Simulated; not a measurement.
# The (111) face of rock-salt LuBi (6-atom slab): surface electronic structure, part 3 of 4

Aim: the bands that angle-resolved photoemission would see on the (111) face of rock-salt LuBi (6-atom slab), and the vacuum level.

DFT, PBEsol, plane-wave PAW, default files, scalar-relativistic (the session's first sound run).

So far, work function, upper face (eV): step 3 (relaxing the atoms) 5.12.

## 4. Layer-resolved bands, DOS and potential (continued)

Regions along c: top from 13.2 to 19.9 Å, middle from 9.7 to 13.2 Å, bottom from 3.0 to 9.7 Å.

States with weight above 0.08 nearest the zero at Γ of the zone, within the window kept, -6.6 to 2.6 eV (levels that the program groups as degenerate share a row):

| E (eV) | weight, total | weight, top | weight, middle | weight, bottom |
| --- | --- | --- | --- | --- |
| -1.65 | 2.00 | 0.14 | 0.98 | 0.87 |
| -0.97 | 1.00 | 0.39 | 0.21 | 0.40 |
| -0.63 | 2.00 | 0.62 | 0.59 | 0.79 |
| 0.27 | 1.00 | 0.20 | 0.11 | 0.68 |
| 0.76 | 2.00 | 1.12 | 0.48 | 0.40 |
| 1.26 | 1.00 | 0.17 | 0.28 | 0.54 |
| 1.32 | 2.00 | 0.22 | 0.53 | 1.24 |
| 1.66 | 1.00 | 0.15 | 0.58 | 0.27 |
| 1.93 | 2.00 | 0.49 | 0.79 | 0.72 |
| 2.17 | 1.00 | 0.39 | 0.21 | 0.40 |

The largest force component on a free atom is 0.001 eV/Å, so the atoms are at rest for these settings too. At the Fermi level the DOS is 5.99 states/eV a cell, and on the broadened curves Lu 5d holds 45 % of the total there.

## 5. With spin–orbit coupling

This step: DFT, PBEsol, plane-wave PAW, default files, with spin-orbit coupling.

Spin–orbit coupling splits and shifts levels of heavy atoms, so the bands are solved again with spinors.

The input, input.yaml:

```yaml
crystal:
  lattice:
    - [4.3868437869, 0.0, 0.0]
    - [2.1934218934, 3.7991181619, 0.0]
    - [0.0, 0.0, 22.9546073826]
  atoms:
    - { symbol: Bi, position: [0.0, 0.0, 0.6944415513] }
    - { symbol: Lu, position: [0.6666666667, 0.6666666667, 0.6132919707] }
    - { symbol: Bi, position: [0.3333333333, 0.3333333333, 0.5343456884] }
    - { symbol: Lu, position: [0.0, 0.0, 0.460989934] }
    - { symbol: Bi, position: [0.6666666667, 0.6666666667, 0.382969803] }
    - { symbol: Lu, position: [0.3333333333, 0.3333333333, 0.304949672] }
kpoints:
  mp_grid: { grid: [12, 12, 1] }
  band_path:
    path:
      - [0.6666666666667, 0.3333333333333, 0.0]
      - [0.0, 0.0, 0.0]
      - [0.5, 0.0, 0.0]
      - [0.6666666666667, 0.3333333333333, 0.0]
    npoints: 20
scf:
  occupations: { method: fermi_dirac, width: 0.05 }
  n_extra_bands: 24
hamiltonian:
  xc: pbesol
  pseudopotentials: { kind: paw_fr }
output:
  forces: true
  write_potential: true
  volumetric_format: []
  fatbands: true
efield:
  axis: 3
  dipole_correction: true
magnetization:
  noncollinear: true
  spin_orbit: true
```

Run with:

```sh
> dft run input.yaml --threads 4 --pin off --max-ram 14336MiB --backend cpu --events-out ev --progress --plain --runs-dir out
```

Numbers of over 12 decimals in the logs are rounded to 6 here.

Log:

```text
[...]
non-collinear run that drives no moment, with spin-orbit: no starting moment large enough to seed its density (crystal.atoms[].spin), no starting occupations that ask for one, no magnetisation constraint and no magnetic field, so the semilocal B_xc is pinned to zero
Crystal: 6 atoms, lattice volume = 382.565 Å³
Basis set: ecut = 420 eV, 7499 PW (Γ), exchange–correlation on 60×60×320 points (8 copies of the dense FFT grid, shifted against one another)
Bands: 144, of which v1, the nominal top of the filled ones, is band 120 counted from 1 (119 counted from 0)
Symmetry: 6 space group operations + 6 with time reversal
[...]
k-points: 19 of 144 (time reversal used)
Projection manifold: j_resolved (fully-relativistic pseudo-atomic orbitals)
[...]
SCF iter   1: F=—  HF=-80736.547898 eV  |F-HF|=—  |Δ(HF+E_count)|=         —  Δρ=2.10e-2  dr2=3.45e1  dr2_m=0.00e0 (ungated)  ethr=3.10e-3  |M|=0.00e0 ∫|m|=0.00e0 μB  |m|>n=0.0e0 m-floor=0.0e0 τ_xc=0.0e0  β_m=1.00  p=0.000 e·Å  D=5.69e-7 V/Å  ΔV_dip=-0.00 eV  dr2_dipole=2.45e1  V_vac-E_F(+/−)=5.24/5.24 eV  ⟨swp⟩=7.9  Hψ=14937  notcnv=0  defer=47
[...]
spin=Noncollinear: LDOS preconditioning applied to the charge; magnetization (m_x, m_y, m_z) channels mix plain (no charge-response kernel on spin).
SCF iter   2: F=—  HF=-80740.812091 eV  |F-HF|=—  |Δ(HF+E_count)|=    4.26e0  Δρ=4.03e-2  dr2=2.87e2  dr2_m=0.00e0 (ungated)  ethr=3.10e-3  |M|=0.00e0 ∫|m|=0.00e0 μB  |m|>n=0.0e0 m-floor=0.0e0 τ_xc=0.0e0  β_m=0.38  p=-0.557 e·Å  D=-2.63e-1 V/Å  ΔV_dip=6.04 eV  dr2_dipole=2.42e2  V_vac-E_F(+/−)=6.21/0.17 eV  ⟨swp⟩=10.3  Hψ=8555  notcnv=0  defer=250  recentre
[...]
SCF iter  14: F=-80734.534092 eV  HF=-80734.534092 eV  |F-HF|=2.91e-9  |Δ(HF+E_count)|=   7.24e-8  Δρ=2.25e-6  dr2=4.51e-8  dr2_m=0.00e0 (ungated)  ethr=8.33e-11  |M|=0.00e0 ∫|m|=0.00e0 μB  |m|>n=0.0e0 m-floor=0.0e0 τ_xc=0.0e0  p=-0.107 e·Å  D=-5.05e-2 V/Å  ΔV_dip=1.16 eV  dr2_dipole=2.05e-9  V_vac-E_F(+/−)=4.89/3.73 eV  ⟨swp⟩=22.2  Hψ=36925  notcnv=0
[...]
SCF 1 converged in 14 iterations: F = -80734.534092 eV  dr2 = 4.51e-8
[...]
SCF converged after 14 iterations
Magnetization: |M| = 0.0000 μB,  M = (+0.0000, +0.0000, +0.0000) μB
Absolute magnetization: 0.0000 μB (∫|m|)
  site 0: m = (+0.0000, +0.0000, +0.0000) μB, |m| = 0.0000 μB  (R = 1.30 Å)
  site 1: m = (+0.0000, +0.0000, +0.0000) μB, |m| = 0.0000 μB  (R = 1.28 Å)
  site 2: m = (+0.0000, +0.0000, +0.0000) μB, |m| = 0.0000 μB  (R = 1.25 Å)
  site 3: m = (+0.0000, +0.0000, +0.0000) μB, |m| = 0.0000 μB  (R = 1.25 Å)
  site 4: m = (+0.0000, +0.0000, +0.0000) μB, |m| = 0.0000 μB  (R = 1.28 Å)
  site 5: m = (+0.0000, +0.0000, +0.0000) μB, |m| = 0.0000 μB  (R = 1.28 Å)
Free energy (F): -80734.534092 eV
[...]
Internal energy: -80734.493979 eV  (E = F + TS)
E sigma→0 (E₀):  -80734.514035 eV
Entropy (-TS):   -0.040113 eV (-6.686 meV/atom)
Fermi energy:    3.677542 eV
Dipole field:    D = -0.050495 V/Å  (p = -0.106756 e·Å, saw-weighted, corrected)
Work function:   Φ+ = 4.8906 eV   Φ− = 3.7311 eV
[...]
--- Forces (eV/Å), atoms counted from 1 ---
  atom   1  Bi    -0.00000000    -0.00000000    -0.16438419
  atom   2  Lu     0.00000000     0.00000000     0.00401073
  atom   3  Bi     0.00000000     0.00000000     0.18743357
  atom   4  Lu    -0.00000000    -0.00000000    -0.06629519
  atom   5  Bi    -0.00000000    -0.00000000    -0.34507712
  atom   6  Lu     0.00000000     0.00000000     0.38427112
  max |Σ_I F_I| component: 4.11e-5 eV/Å
--- Band table (eV; the first three rows and the last of 19) ---
  k-point 0: bands = [... 116 lower, 3.4926, 3.4926, 4.2773, 4.2773, 4.5548, 4.5548, 4.8115, 4.8115, ... 20 higher]
  k-point 1: bands = [... 116 lower, 3.4546, 3.5590, 3.9957, 4.2793, 4.4035, 4.4271, 4.7562, 4.7769, ... 20 higher]
  k-point 2: bands = [... 116 lower, 3.4018, 3.4060, 3.5171, 4.0676, 4.1989, 4.2392, 4.4819, 4.4914, ... 20 higher]
  k-point 18: bands = [... 116 lower, 2.4239, 2.6779, 3.3243, 3.3276, 3.9284, 3.9357, 4.2700, 4.4128, ... 20 higher]
```

It took 14 min on 4 threads of Arm Neoverse V1, shared host; peak memory 4.7 GiB.

This step gave:

| Item | Value |
| --- | --- |
| free energy | -80734.5341 eV |
| energy at zero smearing | -80734.5140 eV |
| smearing term TS | 0.04011 eV |
| Fermi energy | 3.678 eV |
| work function, upper face | 4.890 eV |
| work function, lower face | 3.731 eV |

The electronic bands at the labelled points (eV, zero at the Fermi level; # counts the bands kept):

| point | #13 | #14 | #15 | #16 | #17 | #18 | #19 | #20 |
| --- | --- | --- | --- | --- | --- | --- | --- | --- |
| K | -1.25 | -1.00 | -0.35 | -0.35 | 0.25 | 0.26 | 0.59 | 0.73 |
| halfway | -0.75 | -0.35 | -0.29 | -0.21 | 0.03 | 0.20 | 0.59 | 0.73 |
| Γ | -0.18 | -0.18 | 0.60 | 0.60 | 0.88 | 0.88 | 1.13 | 1.13 |
| halfway | -0.65 | -0.31 | -0.25 | -0.05 | 0.26 | 0.29 | 0.63 | 0.67 |
| M | -0.82 | -0.82 | -0.15 | -0.15 | 0.27 | 0.27 | 0.41 | 0.41 |
| halfway | -0.90 | -0.88 | -0.39 | -0.23 | 0.11 | 0.15 | 0.46 | 0.57 |
| K | -1.25 | -1.00 | -0.35 | -0.35 | 0.25 | 0.26 | 0.59 | 0.73 |

Of the projections kept (layer 1, layer 2, layer 3, middle, remaining atoms, not projected), the largest for each band there; the rest of the weight can lie on other orbitals:

| point | #13 | #14 | #15 | #16 | #17 | #18 | #19 | #20 |
| --- | --- | --- | --- | --- | --- | --- | --- | --- |
| K | layer 1 0.62 | layer 1 0.53 | layer 1 0.68 | layer 1 0.66 | remaining atoms 0.90 | remaining atoms 0.89 | remaining atoms 0.88 | remaining atoms 0.87 |
| Γ | remaining atoms 0.41 | remaining atoms 0.41 | remaining atoms 0.53 | remaining atoms 0.53 | remaining atoms 0.32 | remaining atoms 0.32 | remaining atoms 0.48 | remaining atoms 0.48 |
| M | layer 1 0.50 | layer 1 0.50 | layer 1 0.29 | layer 1 0.29 | remaining atoms 0.70 | remaining atoms 0.70 | layer 1 0.42 | layer 1 0.42 |
| K | layer 1 0.62 | layer 1 0.53 | layer 1 0.68 | layer 1 0.66 | remaining atoms 0.90 | remaining atoms 0.89 | remaining atoms 0.88 | remaining atoms 0.87 |

Side by side:

| quantity | this run | base run | difference |
| --- | --- | --- | --- |
| work function, upper face (eV) | 4.8904 | 5.1196 | -0.229 |
| work function, lower face (eV) | 3.7312 | 3.6877 | 0.0435 |

One result that differs is the work function, upper face, 4.89 eV against 5.12 eV.

## 6. Constant-energy maps

This step: DFT, PBEsol, plane-wave PAW, default files, scalar-relativistic.

Analysers record intensity over the zone at fixed energy, so the same weights are taken on a square grid of wave vectors.

input.yaml, the sections that differ from step 5:

```yaml
kpoints:
  mp_grid: { grid: [12, 12, 1] }
scf:
  occupations: { method: fermi_dirac, width: 0.05 }
  n_extra_bands: 12
hamiltonian:
  xc: pbesol
  pseudopotentials: { kind: paw }
output:
  forces: true
  write_potential: true
  volumetric_format: []
  eigenstates:
    kpoints:
      - [0.2843574, 0.0224141, 0.0]
      - [0.3738128, 0.0671417, 0.0]
      - [0.4632681, 0.1118694, 0.0]
      - [-0.4472766, 0.1565971, 0.0]
      - [-0.3578213, 0.2013247, 0.0]
      - [-0.268366, 0.2460524, 0.0]
      # [... 73 more points ...]
      - [-0.0894553, -0.0447277, 0.0]
      - [0.0, 0.0, 0.0]
    e_range: [-3.0, 1.5]
    unfold:
      supercell_matrix: [[1, 0, 0], [0, 1, 0], [0, 0, 1]]
      layers:
        axis: 3
        edges: [0.130693, 0.42198, 0.42208, 0.573718, 0.573818, 0.868698]
# crystal, efield: as in step 5
# magnetization: removed
```

Log:

```text
[...]
Crystal: 6 atoms, lattice volume = 382.565 Å³
Basis set: ecut = 420 eV, 7499 PW (Γ), exchange–correlation on 60×60×320 points (8 copies of the dense FFT grid, shifted against one another)
Bands: 72, of which v1, the nominal top of the filled ones, is band 60 counted from 1 (59 counted from 0)
Symmetry: 6 space group operations
[...]
k-points: 19 of 144 (time reversal used)
[...]
SCF iter   1: F=—  HF=-80561.415745 eV  |F-HF|=—  |Δ(HF+E_count)|=         —  Δρ=4.26e-3  dr2=3.62e0  ethr=1.77e-3  p=-0.126 e·Å  D=-5.94e-2 V/Å  ΔV_dip=1.36 eV  dr2_dipole=2.69e0  V_vac-E_F(+/−)=5.22/3.87 eV  ⟨swp⟩=7.7  Hψ=6322  notcnv=0  defer=17
[...]
SCF iter  11: F=-80561.342560 eV  HF=-80561.342560 eV  |F-HF|=6.35e-8  |Δ(HF+E_count)|=   1.17e-8  Δρ=3.04e-6  dr2=7.78e-8  ethr=8.33e-11  p=-0.132 e·Å  D=-6.23e-2 V/Å  ΔV_dip=1.43 eV  dr2_dipole=2.57e-8  V_vac-E_F(+/−)=5.12/3.69 eV  ⟨swp⟩=21.2  Hψ=17817  notcnv=0
[...]
SCF 1 converged in 11 iterations: F = -80561.342560 eV  dr2 = 7.78e-8
[...]
SCF converged after 11 iterations
Free energy (F): -80561.342560 eV
[...]
Internal energy: -80561.293048 eV  (E = F + TS)
E sigma→0 (E₀):  -80561.317804 eV
Entropy (-TS):   -0.049512 eV (-8.252 meV/atom)
Fermi energy:    3.621066 eV
Dipole field:    D = -0.062488 V/Å  (p = -0.132112 e·Å, saw-weighted, corrected)
Work function:   Φ+ = 5.1215 eV   Φ− = 3.6867 eV
[...]
--- Forces (eV/Å), atoms counted from 1 ---
  atom   1  Bi     0.00000000     0.00000000    -0.00115294
  atom   2  Lu    -0.00000000     0.00000000     0.00125598
  atom   3  Bi     0.00000000     0.00000000     0.00113386
  atom   4  Lu     0.00000000     0.00000000     0.06283431
  atom   5  Bi    -0.00000000    -0.00000000    -0.47794643
  atom   6  Lu     0.00000000     0.00000000     0.41387152
  max |Σ_I F_I| component: 3.68e-6 eV/Å
--- Band table (eV; the first three rows and the last of 19) ---
  k-point 0: bands = [... 56 lower, 2.9947, 2.9947, 3.8917, 4.3844, 4.3844, 4.8817, 4.9394, 4.9394, ... 8 higher]
  k-point 1: bands = [... 56 lower, 2.9377, 3.0917, 3.6709, 4.1188, 4.3169, 4.7116, 4.8981, 4.9115, ... 8 higher]
  k-point 2: bands = [... 56 lower, 2.7798, 3.0553, 3.1920, 3.8411, 4.1384, 4.3124, 4.8673, 4.9925, ... 8 higher]
  k-point 18: bands = [... 56 lower, 1.5630, 2.2759, 2.3035, 3.2264, 3.8854, 4.2795, 4.6560, 5.2441, ... 8 higher]
```

Elapsed: 1.8 min, on 4 threads; peak memory 1.6 GiB; 7 min of CPU time.

Numbers from this step:

```
free energy               : -80561.3426 eV
energy at zero smearing   : -80561.3178 eV
smearing term TS          : 0.04951 eV
Fermi energy              : 3.621 eV
work function, upper face : 5.120 eV
work function, lower face : 3.688 eV
```

A(k, E = +0.00 eV), top over kx and ky. Zero: Fermi level; centre [0, 0, 0]; axes [1, 0, 0], [0, 1, 0].

Values in eV⁻¹, 12 rows by 16 columns, each cell a mean:
```
0.94 1.74 0.71 0.37 0.33 0.38 0.88 1.47 1.47 0.88 0.38 0.33 0.37 0.71 1.74 0.94
1.33 1.01 0.45 0.31 0.30 0.32 0.66 1.40 1.40 0.66 0.32 0.30 0.31 0.45 1.01 1.33
0.95 1.86 0.95 0.48 0.38 0.42 0.97 1.49 1.49 0.97 0.42 0.38 0.48 0.95 1.86 0.95
1.12 1.55 2.17 1.41 1.37 1.34 1.55 1.29 1.29 1.55 1.34 1.37 1.41 2.17 1.55 1.12
0.56 0.74 1.19 1.82 1.38 1.16 1.14 0.74 0.74 1.14 1.16 1.38 1.82 1.19 0.74 0.56
0.30 0.31 0.40 0.90 1.61 0.89 0.79 0.88 0.88 0.79 0.89 1.61 0.90 0.40 0.31 0.30
0.30 0.31 0.40 0.90 1.61 0.89 0.79 0.88 0.88 0.79 0.89 1.61 0.90 0.40 0.31 0.30
0.56 0.74 1.19 1.82 1.38 1.16 1.14 0.74 0.74 1.14 1.16 1.38 1.82 1.19 0.74 0.56
1.12 1.55 2.17 1.41 1.37 1.34 1.55 1.29 1.29 1.55 1.34 1.37 1.41 2.17 1.55 1.12
0.95 1.86 0.95 0.48 0.38 0.42 0.97 1.49 1.49 0.97 0.42 0.38 0.48 0.95 1.86 0.95
1.33 1.01 0.45 0.31 0.30 0.32 0.66 1.40 1.40 0.66 0.32 0.30 0.31 0.45 1.01 1.33
0.94 1.74 0.71 0.37 0.33 0.38 0.88 1.47 1.47 0.88 0.38 0.33 0.37 0.71 1.74 0.94
```
Columns: kx (Å⁻¹) from -1.02 to 1.02; rows upwards: ky (Å⁻¹) from -1.02 to 1.02.

A(k, E = -0.50 eV), top over kx and ky. Zero: Fermi level; centre [0, 0, 0]; axes [1, 0, 0], [0, 1, 0].

Values in eV⁻¹, 12 rows by 16 columns, each cell a mean:
```
1.07 1.26 2.11 2.41 1.94 2.24 2.13 0.99 0.99 2.13 2.24 1.94 2.41 2.11 1.26 1.07
0.83 1.77 2.69 1.81 1.56 1.90 1.98 1.12 1.12 1.98 1.90 1.56 1.81 2.69 1.77 0.83
1.10 1.13 1.87 2.27 2.09 2.35 2.07 1.01 1.01 2.07 2.35 2.09 2.27 1.87 1.13 1.10
1.30 0.91 0.92 1.25 1.86 2.05 1.41 1.00 1.00 1.41 2.05 1.86 1.25 0.92 0.91 1.30
2.18 2.31 1.71 0.99 0.96 1.11 1.17 1.66 1.66 1.17 1.11 0.96 0.99 1.71 2.31 2.18
1.66 1.74 2.23 2.36 1.23 1.18 1.53 1.00 1.00 1.53 1.18 1.23 2.36 2.23 1.74 1.66
1.66 1.74 2.23 2.36 1.23 1.18 1.53 1.00 1.00 1.53 1.18 1.23 2.36 2.23 1.74 1.66
2.18 2.31 1.71 0.99 0.96 1.11 1.17 1.66 1.66 1.17 1.11 0.96 0.99 1.71 2.31 2.18
1.30 0.91 0.92 1.25 1.86 2.05 1.41 1.00 1.00 1.41 2.05 1.86 1.25 0.92 0.91 1.30
1.10 1.13 1.87 2.27 2.09 2.35 2.07 1.01 1.01 2.07 2.35 2.09 2.27 1.87 1.13 1.10
0.83 1.77 2.69 1.81 1.56 1.90 1.98 1.12 1.12 1.98 1.90 1.56 1.81 2.69 1.77 0.83
1.07 1.26 2.11 2.41 1.94 2.24 2.13 0.99 0.99 2.13 2.24 1.94 2.41 2.11 1.26 1.07
```
Columns: kx (Å⁻¹) from -1.02 to 1.02; rows upwards: ky (Å⁻¹) from -1.02 to 1.02.

Levels are drawn here with a half width of 0.15 eV, so heights of A(k,E) don't compare between steps with other widths.

In the map at +0.00 eV the intensity peaks 0.86 Å⁻¹ from the map's centre (the map runs past the first zone), and 55 % of the points pass 30 % of that peak; the grid step of 0.13 Å⁻¹ is coarse against sharp contours.

## 7. Spin texture

This step: DFT, PBEsol, plane-wave PAW, default files, with spin-orbit coupling.

With spinors each state has a spin direction, which spin-resolved photoemission measures; a small grid round the zone centre shows its winding.

input.yaml, the sections that differ from step 6:

```yaml
kpoints:
  mp_grid: { grid: [12, 12, 1] }
  band_path:
    path:
      - [-0.174547, -0.2384356, 0.0]
      - [-0.1309102, -0.2166172, 0.0]
      - [-0.0872735, -0.1947989, 0.0]
      - [-0.0436367, -0.1729805, 0.0]
      - [0.0, -0.1511621, 0.0]
      - [0.0436367, -0.1293437, 0.0]
      # [... 73 more points ...]
      - [0.1309102, 0.2166172, 0.0]
      - [0.174547, 0.2384356, 0.0]
    npoints: 1
scf:
  occupations: { method: fermi_dirac, width: 0.05 }
  n_extra_bands: 24
hamiltonian:
  xc: pbesol
  pseudopotentials: { kind: paw_fr }
output:
  forces: true
  write_potential: true
  volumetric_format: []
  fatbands: true
magnetization:
  noncollinear: true
  spin_orbit: true
# crystal, efield: as in step 6
```

Log:

```text
[...]
Crystal: 6 atoms, lattice volume = 382.565 Å³
Basis set: ecut = 420 eV, 7499 PW (Γ), exchange–correlation on 60×60×320 points (8 copies of the dense FFT grid, shifted against one another)
Bands: 144, of which v1, the nominal top of the filled ones, is band 120 counted from 1 (119 counted from 0)
Symmetry: 6 space group operations + 6 with time reversal
[...]
k-points: 19 of 144 (time reversal used)
Projection manifold: j_resolved (fully-relativistic pseudo-atomic orbitals)
[...]
SCF iter   1: F=—  HF=-80736.547898 eV  |F-HF|=—  |Δ(HF+E_count)|=         —  Δρ=2.10e-2  dr2=3.45e1  dr2_m=0.00e0 (ungated)  ethr=3.10e-3  |M|=0.00e0 ∫|m|=0.00e0 μB  |m|>n=0.0e0 m-floor=0.0e0 τ_xc=0.0e0  β_m=1.00  p=0.000 e·Å  D=5.69e-7 V/Å  ΔV_dip=-0.00 eV  dr2_dipole=2.45e1  V_vac-E_F(+/−)=5.24/5.24 eV  ⟨swp⟩=7.9  Hψ=14937  notcnv=0  defer=47
[...]
SCF iter  14: F=-80734.534092 eV  HF=-80734.534092 eV  |F-HF|=2.91e-9  |Δ(HF+E_count)|=   7.24e-8  Δρ=2.25e-6  dr2=4.51e-8  dr2_m=0.00e0 (ungated)  ethr=8.33e-11  |M|=0.00e0 ∫|m|=0.00e0 μB  |m|>n=0.0e0 m-floor=0.0e0 τ_xc=0.0e0  p=-0.107 e·Å  D=-5.05e-2 V/Å  ΔV_dip=1.16 eV  dr2_dipole=2.05e-9  V_vac-E_F(+/−)=4.89/3.73 eV  ⟨swp⟩=22.2  Hψ=36925  notcnv=0
[...]
SCF 1 converged in 14 iterations: F = -80734.534092 eV  dr2 = 4.51e-8
[...]
SCF converged after 14 iterations
Magnetization: |M| = 0.0000 μB,  M = (+0.0000, +0.0000, +0.0000) μB
Absolute magnetization: 0.0000 μB (∫|m|)
  site 0: m = (+0.0000, +0.0000, +0.0000) μB, |m| = 0.0000 μB  (R = 1.30 Å)
  site 1: m = (+0.0000, +0.0000, +0.0000) μB, |m| = 0.0000 μB  (R = 1.28 Å)
  site 2: m = (+0.0000, +0.0000, +0.0000) μB, |m| = 0.0000 μB  (R = 1.25 Å)
  site 3: m = (+0.0000, +0.0000, +0.0000) μB, |m| = 0.0000 μB  (R = 1.25 Å)
  site 4: m = (+0.0000, +0.0000, +0.0000) μB, |m| = 0.0000 μB  (R = 1.28 Å)
  site 5: m = (+0.0000, +0.0000, +0.0000) μB, |m| = 0.0000 μB  (R = 1.28 Å)
Free energy (F): -80734.534092 eV
[...]
Internal energy: -80734.493979 eV  (E = F + TS)
E sigma→0 (E₀):  -80734.514035 eV
Entropy (-TS):   -0.040113 eV (-6.686 meV/atom)
Fermi energy:    3.677542 eV
Dipole field:    D = -0.050495 V/Å  (p = -0.106756 e·Å, saw-weighted, corrected)
Work function:   Φ+ = 4.8906 eV   Φ− = 3.7311 eV
[...]
--- Forces (eV/Å), atoms counted from 1 ---
  atom   1  Bi    -0.00000000    -0.00000000    -0.16438419
  atom   2  Lu     0.00000000     0.00000000     0.00401073
  atom   3  Bi     0.00000000     0.00000000     0.18743357
  atom   4  Lu    -0.00000000    -0.00000000    -0.06629519
  atom   5  Bi    -0.00000000    -0.00000000    -0.34507712
  atom   6  Lu     0.00000000     0.00000000     0.38427112
  max |Σ_I F_I| component: 4.11e-5 eV/Å
--- Band table (eV; the first three rows and the last of 19) ---
  k-point 0: bands = [... 116 lower, 3.4926, 3.4926, 4.2773, 4.2773, 4.5548, 4.5548, 4.8115, 4.8115, ... 20 higher]
  k-point 1: bands = [... 116 lower, 3.4546, 3.5590, 3.9957, 4.2793, 4.4035, 4.4271, 4.7562, 4.7769, ... 20 higher]
  k-point 2: bands = [... 116 lower, 3.4018, 3.4060, 3.5171, 4.0676, 4.1989, 4.2392, 4.4819, 4.4914, ... 20 higher]
  k-point 18: bands = [... 116 lower, 2.4239, 2.6779, 3.3243, 3.3276, 3.9284, 3.9357, 4.2700, 4.4128, ... 20 higher]
```

Wall time 16 min (4 threads); peak memory 5.5 GiB.

This step gave:

* free energy: -80734.5341 eV
* energy at zero smearing: -80734.5140 eV
* smearing term TS: 0.04011 eV
* Fermi energy: 3.678 eV
* work function, upper face: 4.890 eV
* work function, lower face: 3.731 eV

Band 123 along the map's middle row and column:

| kx (1/Å) | ky (1/Å) | E (eV) | <σx> | <σy> | <σz> |
| --- | --- | --- | --- | --- | --- |
| -0.25 | 0.00 | 0.78 | 0.00 | 0.22 | 0.86 |
| 0.25 | 0.00 | 0.78 | 0.00 | -0.22 | -0.86 |

Over the map, band 123 has a mean tangential spin of -0.27, a mean radial spin of +0.00 and a mean |σz| of 0.67. Bands are counted by energy, so a crossing mixes characters, and in degenerate pairs only the sum is defined.

(Continued in part 4 of 4.)

[Logs are printed without paths, hosts, clocks, repeated set-up lines and the standing remarks that a program may print on its own settings, such as how far it seeks lower states.]

[Hosts, paths, dates, database ids (printed as entryN), source tags and the programs' standing remarks are cut or masked in the printed files.]

[Maps of the electrostatic potential energy from the program leave out the sawtooth potential of an applied field or a dipole correction, so their vacuum need not be flat; work functions include it.]
